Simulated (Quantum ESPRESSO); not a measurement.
# InP (F-43m): potentials for phonons, part 2 of 3

Wanted: the same phonon run on InP (F-43m) at several levels.

Quantum ESPRESSO 7.5; DFT LDA, scalar-relativistic, plane waves, PseudoDojo norm-conserving pseudopotentials.

So far. Step 2 (A probe with smearing): A gap of 0.48 eV opens on this mesh, so the crystal is taken as an insulator; the start stands at -1.4 GPa. Step 4 (Self-consistent run for the response): The cell stands at -0.001 GPa, close enough for phonons. The relaxed cell has a = 5.823 Å (conventional setting).

The database entry behind the starting cell differs from later determinations by our own check (0.1 to 0.3 % short, probably kX units), so it need not match the best structure at ambient conditions.

## (5) Zone-centre response

At q = 0 one unit cell holds all displacements; symmetry groups them into irreducible representations that are solved one by one. The response to a field gives ε∞ and the Born charges, which polar modes need.

File ph.in:

```
phonons
&INPUTPH
  prefix = 'x'
  outdir = './tmp'
  fildyn = 'g.dyn'
  tr2_ph = 1.0d-18
  epsil  = .true.
/
0.000000000000 0.000000000000 0.000000000000
```

On the command line:

```bash
$ OMP_NUM_THREADS=1 mpirun -n 16 ph.x -nk 16 -in ph.in > ph.out
```

Output:

```text
[banners, grids, parts of the stress and lines that vanish by symmetry left out]
[banner, memory and clock lines left out]
Program PHONON v.7.5

     ./tmp/x.save/

     IMPORTANT: XC functional enforced from input :
     Exchange-correlation= PW
                           (   1   4   0   0   0   0   0)
     Any further DFT definition will be discarded
     Please, verify this is what you really want

     G-vector sticks info

     Reading collected, re-writing distributed wavefunctions in ./tmp/

     Number and degeneracy of irreps per q-point
       N         xq(1)         xq(2)         xq(3)   N irreps
       1   0.000000000   0.000000000   0.000000000       2
        3   3

     Calculation of q =    0.0000000   0.0000000   0.0000000

     phonons

     bravais-lattice index     =            0
     lattice parameter (alat)  =       7.7805  a.u.
     unit-cell volume          =     333.0477 (a.u.)^3
     number of atoms/cell      =            2
     number of atomic types    =            2
     kinetic-energy cut-off    =      70.0000  Ry
     charge density cut-off    =     280.0000  Ry
     convergence threshold     =      1.0E-18
     beta                      =       0.7000
     number of iterations used =            4
     Exchange-correlation= PW
                           (   1   4   0   0   0   0   0)

     celldm(1)=    7.78049  celldm(2)=    0.00000  celldm(3)=    0.00000
     celldm(4)=    0.00000  celldm(5)=    0.00000  celldm(6)=    0.00000

     crystal axes: (cart. coord. in units of alat)
               a(1) = ( -0.7071  0.0000  0.7071 )
               a(2) = (  0.0000  0.7071  0.7071 )
               a(3) = ( -0.7071  0.7071  0.0000 )

     reciprocal axes: (cart. coord. in units 2 pi/alat)
               b(1) = ( -0.7071 -0.7071  0.7071 )
               b(2) = (  0.7071  0.7071  0.7071 )
               b(3) = ( -0.7071  0.7071 -0.7071 )

     Atoms inside the unit cell:

     Cartesian axes

     site n.  atom      mass           positions (alat units)
        1  In    114.8180   tau(    1) = (    0.00000    0.00000    0.00000  )
        2  P      30.9738   tau(    2) = (   -0.35355    0.35355    0.35355  )

     Computing dynamical matrix for
                    q = (   0.0000000   0.0000000   0.0000000 )

     25 Sym.Ops. (with q -> -q+G )

     G cutoff =  429.3511  (  26301 G-vectors)     FFT grid: ( 45, 45, 45)
     number of k points=    72
                       cart. coord. in units 2pi/alat
        k(    1) = (   0.0000000   0.0000000   0.0000000), wk =   0.0011574
        k(    2) = (  -0.0589256   0.0589256  -0.0589256), wk =   0.0092593
        k(    3) = (  -0.1178511   0.1178511  -0.1178511), wk =   0.0092593
        [... further k-points left out ...]

     PseudoPot. # 1 for In read from file:
     ./pseudo/In.upf
     Pseudo is Norm-conserving + core correction, Zval = 13.0
     Using radial grid of 1894 points,  6 beta functions with:
                l(1) =   0
                l(2) =   0
                l(3) =   1
                l(4) =   1
                l(5) =   2
                l(6) =   2

     PseudoPot. # 2 for P  read from file:
     ./pseudo/P.upf
     Pseudo is Norm-conserving + core correction, Zval =  5.0
     Using radial grid of 1298 points,  6 beta functions with:
                l(1) =   0
                l(2) =   0
                l(3) =   1
                l(4) =   1
                l(5) =   2
                l(6) =   2

     Mode symmetry, T_d (-43m)  point group:

     Electric field:
     Dielectric constant
     Born effective charges as d Force / d E

     Atomic displacements:
     There are    2 irreducible representations

     Representation     1      3 modes -  To be done

     Representation     2      3 modes -  To be done

     Alpha used in Ewald sum =   2.8000

     Electric Fields Calculation

      iter #   1   av.it.:   8.6
      thresh= 1.000E-02 alpha_mix =  0.700 |ddv_scf|^2 =  1.848E-07

      iter #   2   av.it.:  15.7
      thresh= 4.298E-05 alpha_mix =  0.700 |ddv_scf|^2 =  1.802E-08

      iter #   3   av.it.:  15.8
      thresh= 1.342E-05 alpha_mix =  0.700 |ddv_scf|^2 =  2.637E-10

      iter #   4   av.it.:  16.3
      thresh= 1.624E-06 alpha_mix =  0.700 |ddv_scf|^2 =  4.241E-11

      iter #   5   av.it.:  15.7
      thresh= 6.513E-07 alpha_mix =  0.700 |ddv_scf|^2 =  8.168E-13

      iter #   6   av.it.:  15.3
      thresh= 9.038E-08 alpha_mix =  0.700 |ddv_scf|^2 =  1.116E-14

      iter #   7   av.it.:  15.6
      thresh= 1.056E-08 alpha_mix =  0.700 |ddv_scf|^2 =  2.369E-16

      iter #   8   av.it.:  15.9
      thresh= 1.539E-09 alpha_mix =  0.700 |ddv_scf|^2 =  4.442E-19

     End of electric fields calculation

          Dielectric constant in cartesian axis

          (      13.173103638       0.000000000       0.000000000 )
          (       0.000000000      13.173103638      -0.000000000 )
          (       0.000000000      -0.000000000      13.173103638 )

          Effective charges (d Force / dE) in cartesian axis without acoustic sum rule applied (asr)

           atom    1  In    Mean Z*:        2.46920
      Ex  (        2.46920       -0.00000        0.00000 )
      Ey  (       -0.00000        2.46920        0.00000 )
      Ez  (       -0.00000        0.00000        2.46920 )
           atom    2  P     Mean Z*:       -2.49196
      Ex  (       -2.49196       -0.00000       -0.00000 )
      Ey  (       -0.00000       -2.49196        0.00000 )
      Ez  (       -0.00000        0.00000       -2.49196 )

          Effective charges Sum: Mean:       -0.02275
             -0.02275       -0.00000       -0.00000
             -0.00000       -0.02275        0.00000
             -0.00000        0.00000       -0.02275

          Effective charges (d Force / dE) in cartesian axis with asr applied:
           atom    1  In    Mean Z*:        2.48058
      E*x (        2.48058        0.00000        0.00000 )
      E*y (        0.00000        2.48058        0.00000 )
      E*z (       -0.00000        0.00000        2.48058 )
           atom    2  P     Mean Z*:       -2.48058
      E*x (       -2.48058       -0.00000       -0.00000 )
      E*y (       -0.00000       -2.48058       -0.00000 )
      E*z (        0.00000       -0.00000       -2.48058 )

     Representation #   1 modes #   1   2   3

     Self-consistent Calculation

      iter #   1   av.it.:   7.0
      thresh= 1.000E-02 alpha_mix =  0.700 |ddv_scf|^2 =  5.447E-08

      iter #   2   av.it.:  15.9
      thresh= 2.334E-05 alpha_mix =  0.700 |ddv_scf|^2 =  6.547E-09

      iter #   3   av.it.:  15.8
      thresh= 8.091E-06 alpha_mix =  0.700 |ddv_scf|^2 =  8.643E-11

      iter #   4   av.it.:  16.2
      thresh= 9.297E-07 alpha_mix =  0.700 |ddv_scf|^2 =  1.095E-11

      iter #   5   av.it.:  15.9
      thresh= 3.310E-07 alpha_mix =  0.700 |ddv_scf|^2 =  3.898E-14

      iter #   6   av.it.:  15.7
      thresh= 1.974E-08 alpha_mix =  0.700 |ddv_scf|^2 =  2.940E-16

[...]
End of self-consistent calculation

     Convergence has been achieved

     Representation #   2 modes #   4   5   6

     Self-consistent Calculation

[...]
iter #   3   av.it.:  16.1
      thresh= 7.662E-05 alpha_mix =  0.700 |ddv_scf|^2 =  4.239E-10

      iter #   4   av.it.:  16.2
      thresh= 2.059E-06 alpha_mix =  0.700 |ddv_scf|^2 =  7.946E-12

      iter #   5   av.it.:  15.4
      thresh= 2.819E-07 alpha_mix =  0.700 |ddv_scf|^2 =  7.437E-13

      iter #   6   av.it.:  16.0
      thresh= 8.624E-08 alpha_mix =  0.700 |ddv_scf|^2 =  3.708E-15

      iter #   7   av.it.:  15.5
      thresh= 6.089E-09 alpha_mix =  0.700 |ddv_scf|^2 =  1.097E-16

      iter #   8   av.it.:  16.0
      thresh= 1.048E-09 alpha_mix =  0.700 |ddv_scf|^2 =  1.702E-18

      iter #   9   av.it.:  15.7
      thresh= 1.305E-10 alpha_mix =  0.700 |ddv_scf|^2 =  6.954E-20

     End of self-consistent calculation

     Convergence has been achieved

     Number of q in the star =    1
     List of q in the star:
          1   0.000000000   0.000000000   0.000000000

          Dielectric constant in cartesian axis

          (      13.173103638       0.000000000       0.000000000 )
          (       0.000000000      13.173103638      -0.000000000 )
          (       0.000000000      -0.000000000      13.173103638 )

          Effective charges (d Force / dE) in cartesian axis without acoustic sum rule applied (asr)

           atom    1  In    Mean Z*:        2.46920
      Ex  (        2.46920       -0.00000        0.00000 )
      Ey  (       -0.00000        2.46920        0.00000 )
      Ez  (       -0.00000        0.00000        2.46920 )
           atom    2  P     Mean Z*:       -2.49196
      Ex  (       -2.49196       -0.00000       -0.00000 )
      Ey  (       -0.00000       -2.49196        0.00000 )
      Ez  (       -0.00000        0.00000       -2.49196 )

          Effective charges Sum: Mean:       -0.02275
             -0.02275       -0.00000       -0.00000
             -0.00000       -0.02275        0.00000
             -0.00000        0.00000       -0.02275

          Effective charges (d Force / dE) in cartesian axis with asr applied:
           atom    1  In    Mean Z*:        2.48058
      E*x (        2.48058        0.00000        0.00000 )
      E*y (        0.00000        2.48058        0.00000 )
      E*z (       -0.00000        0.00000        2.48058 )
           atom    2  P     Mean Z*:       -2.48058
      E*x (       -2.48058       -0.00000       -0.00000 )
      E*y (       -0.00000       -2.48058       -0.00000 )
      E*z (        0.00000       -0.00000       -2.48058 )

     Diagonalizing the dynamical matrix

     q = (    0.000000000   0.000000000   0.000000000 )

 **************************************************************************
     freq (    1) =      -0.018771 [THz] =      -0.626132 [cm-1]
     freq (    2) =      -0.018771 [THz] =      -0.626132 [cm-1]
     freq (    3) =      -0.018771 [THz] =      -0.626132 [cm-1]
     freq (    4) =       9.118926 [THz] =     304.174629 [cm-1]
     freq (    5) =       9.118926 [THz] =     304.174629 [cm-1]
     freq (    6) =       9.118926 [THz] =     304.174629 [cm-1]
 **************************************************************************

     Mode symmetry, T_d (-43m)  point group:

     freq (   1-   3) =         -0.6  [cm-1]   --> T_2  G_15 P_4   I+R
     freq (   4-   6) =        304.2  [cm-1]   --> T_2  G_15 P_4   I+R
```

Run time: 78 s. Hardware: 16 MPI ranks of Intel Xeon 6975P-C (Granite Rapids), shared host.

This step gave:

* miss of the charge sum rule: 0.02276 e
* largest acoustic frequency at the zone centre before the sum rule: -0.63 cm⁻¹
* highest optical zone-centre mode (no LO-TO term): 304.2 cm⁻¹
* lowest optical zone-centre mode: 304.2 cm⁻¹
* mean high-frequency dielectric constant: 13.17
* largest Born charge in size (third of the trace): 2.492 e

Born charge (rows field, columns displacement), before the sum rule (e), principal values of the symmetric part by kind of site:

```csv
atom,atoms with these values,low,middle,high,mean
In1,1,2.47,2.47,2.47,2.47
P2,1,-2.49,-2.49,-2.49,-2.49
```

In full for P2:

```
-2.49  0.00  0.00
 0.00 -2.49  0.00
 0.00  0.00 -2.49
```

High-frequency dielectric tensor:

```
13.17  0.00  0.00
 0.00 13.17  0.00
 0.00  0.00 13.17
```

The acoustic modes at Γ come out as far as 0.6 cm⁻¹ from zero, where they should vanish, a small numerical error; the Born charges miss their sum rule by 0.023 e, which is fair.

## (6) Zone-centre analysis

A rigid shift of the crystal must cost nothing, but grids and finite bases break this; the acoustic sum rule is imposed before the matrix is diagonalised again. With Born charges the intensities follow, and the static dielectric tensor.

File dynmat.in:

```
&INPUT
  fildyn = 'g.dyn'
  asr    = 'simple'
  fileig = 'dynmat.eig'
  lperm  = .true.
/
```

On the command line:

```bash
$ dynmat.x -in dynmat.in > dynmat.out
```

Output:

```text
[banner, memory and clock lines left out]
Program DYNMAT v.7.5

     Reading Dynamical Matrix from file g.dyn
     ...Force constants read
     ...epsilon and Z* read
     A direction for q was not specified:TO-LO splitting will be absent

     Polarizability (A^3 units)
     multiply by 0.197718 for Clausius-Mossotti correction
        47.808086    0.000000    0.000000
         0.000000   47.808086   -0.000000
         0.000000   -0.000000   47.808086

     IR activities are in (D/A)^2/amu units

# mode   [cm-1]    [THz]      IR
    1     -0.00   -0.0000    0.0000
    2      0.00    0.0000    0.0000
    3      0.00    0.0000    0.0000
    4    304.17    9.1189    5.8197
    5    304.17    9.1189    5.8197
    6    304.17    9.1189    5.8197

Electronic dielectric permittivity tensor (relative, adimensional)
        13.173104    0.000000    0.000000
         0.000000   13.173104   -0.000000
         0.000000   -0.000000   13.173104

 ... with zone-center polar mode contributions
        15.891438   -0.000000    0.000000
        -0.000000   15.891438   -0.000000
         0.000000   -0.000000   15.891438
```

The job ended after 0.67 s (1 thread).

Numbers from this step:

- mean static dielectric constant: 15.89

Unit eigenvectors of the mass-weighted matrix after the sum rule; no LO-TO term. Modes at Γ, with each element's share of the kinetic energy:

```csv
mode,frequency (cm⁻¹),symmetry,In %,P %
1,0.0,acoustic,79,21
2,0.0,acoustic,79,21
3,0.0,acoustic,79,21
4,304.2,T2,21,79
5,304.2,T2,21,79
6,304.2,T2,21,79
```

Displacements in mode 5 (304.2 cm⁻¹), the largest set to 1:
```
In1  0.00  0.00 -0.27
P2   0.00  0.00  1.00
```

Degenerate modes summed, no LO-TO term. Lines of the infrared spectrum (strongest = 100):

```csv
position (cm⁻¹),lines merged,label,"IR intensity, relative"
304,3,T2,100
```

Static dielectric tensor (ions relaxed, fixed cell):

```
15.89  0.00  0.00
 0.00 15.89  0.00
 0.00  0.00 15.89
```

The rule moves no optical mode by more than 0.1 cm⁻¹.

## (7) Modes along a direction of q (1 0 0)

A longitudinal polar mode sets up a macroscopic field that stiffens it; the term hangs on the direction from which q goes to zero.

File dynmat.in:

```
&INPUT
  fildyn = 'g.dyn'
  asr    = 'simple'
  fileig = 'dynmat.eig'
  q(1)   = 1.0
  q(2)   = 0.0
  q(3)   = 0.0
/
```

On the command line:

```bash
$ dynmat.x -in dynmat.in > dynmat.out
```

Output:

```text
[banner, memory and clock lines left out]
Program DYNMAT v.7.5

     Reading Dynamical Matrix from file g.dyn
     ...Force constants read
     ...epsilon and Z* read

     Polarizability (A^3 units)
     multiply by 0.197718 for Clausius-Mossotti correction
        47.808086    0.000000    0.000000
         0.000000   47.808086   -0.000000
         0.000000   -0.000000   47.808086

     IR activities are in (D/A)^2/amu units

# mode   [cm-1]    [THz]      IR
    1     -0.00   -0.0000    0.0000
    2     -0.00   -0.0000    0.0000
    3      0.00    0.0000    0.0000
    4    304.17    9.1189    5.8197
    5    304.17    9.1189    5.8197
    6    334.09   10.0157    5.8197
```

Run time: 0.69 s. Hardware: 1 thread.

This step gave:

| Item | Value |
| --- | --- |
| highest mode moved by the LO-TO term | 334.1 cm⁻¹ |

Zone-centre frequencies as printed; negative means imaginary. Modes:

```csv
mode,frequency (cm⁻¹)
1,0
2,0
3,0
4,304.2
5,304.2
6,334.1
```

The field moves one mode, from 304 to 334 cm⁻¹; the others stay.

## (8) Relaxing the cell and atoms, LDA, JTH PAW

Each level has its own equilibrium cell, and frequencies belong to that cell.

The potential files change with the level, under the same file names as before.

This step: DFT LDA, scalar-relativistic, plane waves, JTH PAW pseudopotentials (Quantum ESPRESSO 7.5).

File relax.in:

```
&CONTROL
  calculation   = 'vc-relax'
  prefix        = 'x'
  outdir        = './tmp'
  pseudo_dir    = './pseudo'
  tprnfor       = .true.
  tstress       = .true.
  forc_conv_thr = 2.0d-05
  etot_conv_thr = 1.0d-07
  nstep         = 40
/
&SYSTEM
  ibrav       = 0
  nat         = 2
  ntyp        = 2
  ecutwfc     = 40.0
  ecutrho     = 200.0
  occupations = 'fixed'
  nbnd        = 11
/
&ELECTRONS
  conv_thr         = 1.0d-11
  mixing_beta      = 0.7
  electron_maxstep = 100
/
&IONS
/
&CELL
  press_conv_thr = 0.2
/
ATOMIC_SPECIES
 In    114.8180  In.upf
 P      30.9738  P.upf
CELL_PARAMETERS angstrom
    -2.911342492    0.000000000    2.911342492
     0.000000000    2.911342492    2.911342492
    -2.911342492    2.911342492    0.000000000
ATOMIC_POSITIONS crystal
 In     0.000000000   0.000000000   0.000000000
 P      0.250000000   0.250000000   0.250000000
K_POINTS automatic
 12 12 12 0 0 0
```

On the command line:

```bash
$ OMP_NUM_THREADS=1 mpirun -n 16 pw.x -nk 16 -in relax.in > relax.out
```

Output:

```text
[banners, grids, parts of the stress and lines that vanish by symmetry left out]
[banner, memory and clock lines left out]
Program PWSCF v.7.5

[...]
kinetic-energy cutoff     =      40.0000  Ry
     charge density cutoff     =     200.0000  Ry
     scf convergence threshold =      1.0E-11
[...]
energy convergence thresh.=      1.0E-07
     force convergence thresh. =      2.0E-05
     press convergence thresh. =      2.0E-01
     Exchange-correlation= SLA PW NOGX NOGC
                           (   1   4   0   0   0   0   0)
[...]
24 Sym. Ops. (no inversion) found
[...]
number of k points=    72
[...]
End of self-consistent calculation
[...]
highest occupied, lowest unoccupied level (ev):     6.7746    7.3451
!    total energy              =    -453.63353286 Ry
[...]
convergence has been achieved in  11 iterations
[...]
scf convergence threshold =      1.0E-13
[...]
press convergence thresh. =      2.0E-01
     Exchange-correlation= SLA PW NOGX NOGC
                           (   1   4   0   0   0   0   0)
[...]
24 Sym. Ops. (no inversion) found
[...]
number of k points=    72
[...]
c_bands:  1 eigenvalues not converged
     c_bands:  1 eigenvalues not converged
[...]
End of self-consistent calculation
[...]
highest occupied, lowest unoccupied level (ev):     6.8251    7.4167
!    total energy              =    -453.63350847 Ry
[...]
convergence has been achieved in  13 iterations
[...]
atom    1 type  1   force =     0.00000000   -0.00000000   -0.00000000
     atom    2 type  2   force =    -0.00000000    0.00000000    0.00000000
     Total force =     0.000000     Total SCF correction =     0.000000
[...]
total   stress  (Ry/bohr**3)                   (kbar)     P=       -0.14
[...]
XML data file, charge density, pseudopotentials, collected wavefunctions
```

It took 7.3 s on 16 MPI ranks; 1.8 min of CPU time.

The steps of the relaxation:

```csv
step,energy less that of the first step (eV),largest force (eV/Å),pressure (GPa),volume (Å³)
1,0.0000,0.0000,-0.30,49.35
2,-0.0001,0.0000,-0.18,49.28
3,-0.0002,0.0000,-0.01,49.17
4,-0.0002,0.0000,0.00,49.16
5,0.0003,0.0000,-0.01,49.16
```

```csv
"conventional cell, symmetrised",before,after,change
a (Å),5.823,5.815,-0.1 %
b (Å),5.823,5.815,-0.1 %
c (Å),5.823,5.815,-0.1 %
volume (Å³/atom),24.68,24.58,-0.4 %
```

The relaxed structure:

```xyz
2
Lattice="-2.9075 0.0000 2.9075 0.0000 2.9075 2.9075 -2.9075 2.9075 0.0000" Properties=species:S:1:pos:R:3 pbc="T T T"
In    0.0000    0.0000    0.0000
P    -1.4538    1.4538    1.4538
```

Read from the output:

```
volume per atom   : 24.58 Å³
pressure          : -0.01400 GPa
gap on the k-mesh : 0.5916 eV
```

The volume changes by -0.4 % from the cell with which this run began.

## (9) Self-consistent run for the response, LDA, JTH PAW

File scf.in:

```
&CONTROL
  calculation = 'scf'
  prefix      = 'x'
  outdir      = './tmp'
  pseudo_dir  = './pseudo'
  tprnfor     = .true.
  tstress     = .true.
/
&SYSTEM
  ibrav       = 0
  nat         = 2
  ntyp        = 2
  ecutwfc     = 40.0
  ecutrho     = 200.0
  occupations = 'fixed'
  nbnd        = 11
/
&ELECTRONS
  conv_thr         = 1.0d-12
  mixing_beta      = 0.7
  electron_maxstep = 100
/
ATOMIC_SPECIES
 In    114.8180  In.upf
 P      30.9738  P.upf
CELL_PARAMETERS angstrom
    -2.907534430    0.000000000    2.907534430
     0.000000000    2.907534430    2.907534430
    -2.907534430    2.907534430    0.000000000
ATOMIC_POSITIONS crystal
 In     0.000000000   0.000000000   0.000000000
 P      0.250000000   0.250000000   0.250000000
K_POINTS automatic
 12 12 12 0 0 0
```

On the command line:

```bash
$ OMP_NUM_THREADS=1 mpirun -n 16 pw.x -nk 16 -in scf.in > scf.out
```

Output:

```text
[banners, grids, parts of the stress and lines that vanish by symmetry left out]
[banner, memory and clock lines left out]
Program PWSCF v.7.5

[...]
kinetic-energy cutoff     =      40.0000  Ry
     charge density cutoff     =     200.0000  Ry
     scf convergence threshold =      1.0E-12
[...]
Exchange-correlation= SLA PW NOGX NOGC
                           (   1   4   0   0   0   0   0)
[...]
24 Sym. Ops. (no inversion) found
[...]
number of k points=    72
[...]
End of self-consistent calculation
[...]
highest occupied, lowest unoccupied level (ev):     6.8251    7.4167
!    total energy              =    -453.63350847 Ry
[...]
convergence has been achieved in  12 iterations
[...]
atom    1 type  1   force =    -0.00000000    0.00000000    0.00000000
     atom    2 type  2   force =    -0.00000000    0.00000000   -0.00000000
     Total force =     0.000000     Total SCF correction =     0.000000
[...]
total   stress  (Ry/bohr**3)                   (kbar)     P=       -0.14
[...]
XML data file, charge density, pseudopotentials, collected wavefunctions
```

It took 3.7 s on 16 MPI ranks; 55 s of CPU time.

(Part 2 of 3 ends here.)

[Host names and launcher messages were left out of these logs when they were recorded.]

[Logs are printed without paths, hosts, clocks, repeated set-up lines and the standing remarks that a program may print on its own settings, such as how far it seeks lower states.]

[Hosts, paths, dates, database ids (printed as entryN), source tags and the programs' standing remarks are cut or masked in the printed files.]
